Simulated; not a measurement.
# The AlP/GaP superlattice along [001]: levels across the interface, part 3 of 5

Aim: core levels and layer-resolved states across the AlP/GaP superlattice along [001].

DFT, PBE, plane-wave PAW, default files, scalar-relativistic.

So far: The structure; Relaxation; Bands by layer.

## (3) Bands by layer (continued)

Simulated valence spectra by photon energy, shown to 13 eV, since a deeper line would dwarf them at some energies; the 100 % can be that line's tail at the edge; this run's widths, added to any smearing of the DOS itself: Gaussian 0.6 eV, Lorentzian 0.05 eV plus 0.03 an eV of depth. The intensity by binding energy, zero at the valence-band maximum; values in % of the maximum within 13 eV:

```
binding energy (eV)  21.2 eV  60 eV  1486.7 eV  2984.3 eV  5950 eV
                 -1    0.750   1.10      0.681      0.419    0.313
                  0     11.0   11.1       3.89       2.21     1.36
                  1     77.6   76.2       25.4       15.1     9.71
                  2     99.9   99.7       36.4       24.0     17.4
                  3     70.1   71.8       31.0       23.0     19.0
                  4     26.9   33.2       18.8       16.3     15.6
                  5     40.7   56.0       34.1       31.3     31.2
                  6     31.5   44.6       40.7       44.9     53.6
                  7     2.93   5.86       5.67       5.29     5.73
                  8     1.37   5.05       5.30       4.32     4.01
                  9     6.95   25.9       29.1       27.9     27.2
                 10     23.1   87.7       97.9       98.0     98.3
                 11     9.73   44.1       50.5       48.6     49.0
                 12        -   22.5       25.8       18.6     16.5
```

Maxima picked by a test of local sharpness, so broad peaks and shoulders can be missing; peaks within 0.45 eV of a curve's cut are left out. Valence peaks, by row:

```
photon energy (eV)  binding energy (eV)  height (% of the maximum within 13 eV)  main shell  its share (%)
              21.2                9.873                                   23.59        P 3s          42.05
              21.2                5.223                                   45.15        P 3p          77.39
              21.2                2.073                                     100        P 3p          81.32
                60                14.32                                   682.4       Ga 3d          99.32
                60                9.873                                   89.62        P 3s          77.38
                60                5.223                                   61.67        P 3p          58.18
                60                2.073                                     100        P 3p           83.5
              1487                14.32                                   736.5       Ga 3d          99.42
              1487                9.873                                     100        P 3s          79.68
              1487                5.973                                   40.97       Ga 4s          57.81
              1487                2.223                                   37.43        P 3p          53.44
              2984                14.32                                   275.7       Ga 3d          98.44
              2984                9.873                                     100        P 3s          82.95
              2984                6.023                                   45.18       Ga 4s          72.71
              2984                2.323                                   25.55        P 3p          35.78
              5950                14.32                                   96.06       Ga 3d          95.55
              5950                9.873                                     100        P 3s           83.2
              5950                6.023                                   54.05       Ga 4s          81.74
              5950                2.423                                    19.5       Ga 4s          25.56
```

The planar mean, electrostatic potential oscillates, so the rows of the table below give means over windows of 1 Å about each position, cut where the curve ends. Its maxima inside the range that stand out by 2 % of the span (Å: eV): 2.8: -1.48, 5.6: -1.49, 8.3: -1.48, 10.7: -2.16, 11.6: -2.21, 13.3: -2.21, 14.4: -2.19, 16.1: -2.19, 17.2: -2.19, 19.0: -2.19, 20.0: -2.14. Its minima: 1.3: -5.85, 4.1: -5.88, 7.0: -5.88, 9.8: -5.80, 11.1: -2.42, 12.4: -5.79, 13.9: -2.43, 15.3: -5.82, 16.7: -2.43, 18.1: -5.82, 19.4: -2.42, 20.9: -5.82.

From the valence-band maximum. The planar mean, electrostatic potential by z; means over each step:

```
z (Å)  planar mean, electrostatic potential (eV)
    0                                      -1.66
    1                                      -4.12
    2                                      -3.21
    3                                      -1.75
    4                                      -4.76
    5                                      -2.42
    6                                      -2.10
    7                                      -4.92
    8                                      -1.90
    9                                      -2.83
   10                                      -4.41
   11                                      -2.31
   12                                      -3.70
   13                                      -3.71
   14                                      -2.33
   15                                      -4.45
   16                                      -2.98
   17                                      -2.41
   18                                      -4.86
   19                                      -2.50
   20                                      -2.69
   21                                      -4.74
   22                                      -1.92
```

The intensity has structure finer than the step of the table below, so its rows give means over 1 eV, whole bins alone (the curve runs from -16.2 to 1.45 eV). Peaks (eV: height): Al K-beta -9.8: 64.7, -2.2: 99.9; Al K-beta, E along x -9.8: 63.7, -2.1: 98.7; Al K-beta, E along y -9.8: 63.7, -2.1: 98.7; Al K-beta, E along z -9.8: 66.8, -2.2: 102; Al L2,3 -10.2: 28.3, -5.2: 99.2.

Shapes are the site's partial DOS without matrix elements, which overweights lines from ligand s bands. Table of intensity by emission energy less the core level's binding energy, zero at the valence-band maximum; means over each step; 7 of 15 lines; values in % of the unpolarised maximum:

```
emission energy less the core level's binding energy (eV)  Al K-beta  Al K-beta, E along x  Al K-beta, E along y  Al K-beta, E along z  Al L2,3  P K-beta  P K-beta, E along x
                                                      -15       1.03                  1.02                  1.02                  1.05    0.243     0.925                0.917
                                                      -14       1.58                  1.56                  1.56                  1.62    0.404      1.30                 1.29
                                                      -13       2.69                  2.64                  2.64                  2.80    0.837     0.779                0.776
                                                      -12       8.33                  8.11                  8.11                  8.75     6.41      1.16                 1.16
                                                      -11       30.2                  29.9                  29.9                  30.6     21.9      2.36                 2.35
                                                      -10       59.1                  58.4                  58.4                  60.6     24.0      3.01                 3.00
                                                       -9       26.1                  26.0                  26.0                  26.3     4.35      2.20                 2.18
                                                       -8       6.05                  6.06                  6.06                  6.05     1.02      2.91                 2.87
                                                       -7       5.12                  5.34                  5.34                  4.67     1.77      8.66                 8.51
                                                       -6       14.4                  15.2                  15.2                  12.9     23.6      30.2                 29.4
                                                       -5       25.1                  24.2                  24.2                  26.9     73.1      38.3                 38.2
                                                       -4       36.0                  35.8                  35.8                  36.2     20.1      39.4                 39.1
                                                       -3       78.4                  77.8                  77.8                  79.5     16.4      72.3                 71.8
                                                       -2       94.9                  94.1                  94.1                  96.6     11.4      97.4                 97.2
                                                       -1       53.7                  54.2                  54.2                  52.7     3.81      77.2                 78.8
                                                        0       11.2                  11.5                  11.5                  10.5    0.467      23.6                 24.5
```

Sums over each group's atoms; left-over states aren't shared out by site. Site centres, by row:

```
      group  element  shell  occupied states  centre of occupied part (eV)  centre up to the window's top (eV)
 AlP middle        P     3s            1.341                         -9.37                              -7.448
 AlP middle        P     3p            3.996                        -2.826                              -2.359
 AlP middle       Al     3s           0.8542                        -6.243                              -3.217
 AlP middle       Al     3p            1.749                        -4.895                              -2.504
 GaP middle        P     3s            1.338                        -9.372                               -7.29
 GaP middle        P     3p            3.665                        -3.014                              -2.231
 GaP middle       Ga     4s             1.09                        -6.845                              -3.857
 GaP middle       Ga     4p            1.872                        -4.685                              -2.834
 GaP middle       Ga     3d            9.985                        -14.25                              -14.24
other atoms       Al     3s            2.568                        -6.224                              -3.286
other atoms       Al     3p            5.252                        -4.883                              -2.533
other atoms        P     3s            8.035                        -9.368                               -7.38
other atoms        P     3p            22.99                        -2.911                              -2.294
other atoms       Ga     4s            3.266                        -6.854                              -3.844
other atoms       Ga     4p             5.61                        -4.692                              -2.826
other atoms       Ga     3d            29.95                        -14.26                              -14.25
```

Window up to 3.8 eV. Shell moments, by row:

```
element  shell  occupied states an atom  centre of occupied part (eV)  rms width of occupied part (eV)  centre up to the window's top (eV)  rms width up to the window's top (eV)
     Al     3s                   0.8556                        -6.229                            2.917                              -3.268                                  4.978
     Al     3p                     1.75                        -4.886                            3.594                              -2.526                                  4.678
      P     3s                    1.339                        -9.369                             2.37                              -7.377                                  5.014
      P     3p                    3.831                        -2.912                            2.008                              -2.295                                   2.63
     Ga     4s                    1.089                        -6.851                            2.768                              -3.847                                  5.053
     Ga     4p                    1.871                         -4.69                            3.633                              -2.828                                  4.556
     Ga     3d                    9.985                        -14.26                           0.7935                              -14.25                                 0.8782
```

Shapes are the site's partial DOS without matrix elements, which overweights lines from ligand s bands. Emission peaks, by row:

```
                        line  energy (eV)  height (%)
                   Al K-beta       -9.873       64.89
                   Al K-beta       -5.123       26.98
                   Al K-beta       -2.223         100
        Al K-beta, E along x       -9.873       63.87
        Al K-beta, E along x       -5.123       25.84
        Al K-beta, E along x       -2.173       98.87
        Al K-beta, E along y       -9.873       63.87
        Al K-beta, E along y       -5.123       25.84
        Al K-beta, E along y       -2.173       98.87
        Al K-beta, E along z       -9.873       66.92
        Al K-beta, E along z       -5.123       29.25
        Al K-beta, E along z       -2.223       102.3
                     Al L2,3       -10.22       28.37
                     Al L2,3       -5.223         100
                     Al L2,3       -3.223       17.31
                    P K-beta       -5.223       41.56
                    P K-beta       -1.823         100
         P K-beta, E along x       -5.223       41.47
         P K-beta, E along x       -1.773       99.99
         P K-beta, E along y       -5.223       41.47
         P K-beta, E along y       -1.773       99.99
         P K-beta, E along z       -5.273       41.86
         P K-beta, E along z       -1.873       100.1
                      P L2,3       -9.823         100
                      P L2,3       -5.023       8.902
           Ga K-beta valence       -9.923       47.75
           Ga K-beta valence       -2.223         100
Ga K-beta valence, E along x       -9.923       47.16
Ga K-beta valence, E along x       -2.223       99.45
Ga K-beta valence, E along y       -9.923       47.16
Ga K-beta valence, E along y       -2.223       99.45
Ga K-beta valence, E along z       -9.973       48.95
Ga K-beta valence, E along z       -2.223       101.1
                    Ga L3-N1       -10.42       37.05
                    Ga L3-N1       -6.023         100
```

Recipe: projected DOS times atomic cross section and asymmetry factor (linear light, 0° from the polarisation), occupied states only, Fermi edge at 300 K, a Lorentzian width of 0.05 eV growing by 0.03 eV per eV of binding energy, and a resolution of 0.6 eV. Curves are cut 10 eV under the photon energy, above any shell that the free atom's threshold puts out of reach, or at the lower edge of the window: 11.2 eV at 21.2 eV, 16.3 eV at 60 eV, 16.3 eV at 1486.7 eV, 16.3 eV at 2984.3 eV and 16.3 eV at 5950 eV. Matrix elements of the solid and inelastic losses aren't modelled, nor non-dipole terms, which matter above 3 keV.

How the area divides among the shells (%):

```
shell  21.2 eV  60 eV  1486.7 eV  2984.3 eV  5950 eV
Al 3s      3.4    2.2        2.1        3.8      5.3
Al 3p      0.8    2.8        0.3        0.3      0.2
 P 3s      5.0   11.3       14.2       27.3     40.5
 P 3p     73.4   22.3        5.9        5.2      3.4
Ga 4s      0.2    1.6        4.5       11.3     22.4
Ga 4p     17.1    0.2        2.4        3.8      4.1
Ga 3d      0.0   59.7       70.5       48.4     24.2
```

Regions along c: AlP middle from 2.8 to 6.9 Å, GaP middle from 13.9 to 18.0 Å.

States with weight above 0.08 nearest the zero at M of the zone, within the window kept, -6.4 to 4.1 eV (levels that the program groups as degenerate share a row):

```
E (eV)  weight, total  weight, AlP middle  weight, GaP middle
 -2.48           2.00                0.40                0.32
 -2.48           1.00                0.18                0.12
 -2.47           1.00                0.24                0.19
  1.44           1.00                0.21                0.06
  1.48           1.00                0.35                0.12
  1.97           2.00                0.30                0.41
  2.48           1.00                0.15                0.05
  2.55           1.00                0.07                0.06
  2.58           1.00                0.31                0.39
  2.64           1.00                0.12                0.28
```

States with weight above 0.08 nearest the zero at Γ of the zone, within the window kept, -6.4 to 4.1 eV (levels that the program groups as degenerate share a row):

```
E (eV)  weight, total  weight, AlP middle  weight, GaP middle
 -1.50           1.00                0.35                0.17
 -1.49           1.00                0.09                0.13
 -1.49           2.00                0.31                0.22
 -1.48           2.00                0.46                0.47
 -0.65           2.00                0.76                0.30
 -0.58           2.00                0.12                0.24
 -0.14           1.00                0.13                0.24
  0.00           2.00                0.13                0.62
  1.49           1.00                0.40                0.01
  1.82           1.00                0.09                0.15
```

The largest force component on a free atom is 0.001 eV/Å, so the atoms are at rest for these settings too.

Run time: 21 s on 8 threads of AMD EPYC 9B14 (Zen 4), shared host (SCF, states at listed k-points, fields at the nuclei and DOS, PBE, AlGaP2, 16 atoms, k-mesh 6×6×2, cutoff 420 eV, dense mesh 10×10×2).

(Part 3 of 5 ends here.)

[Logs are printed without paths, hosts, clocks, repeated set-up lines and the standing remarks that a program may print on its own settings, such as how far it seeks lower states.]

[Hosts, paths, dates, database ids (printed as entryN), source tags and the programs' standing remarks are cut or masked in the printed files.]

[Maps of the electrostatic potential energy from the program leave out the sawtooth potential of an applied field or a dipole correction, so their vacuum need not be flat; work functions include it.]
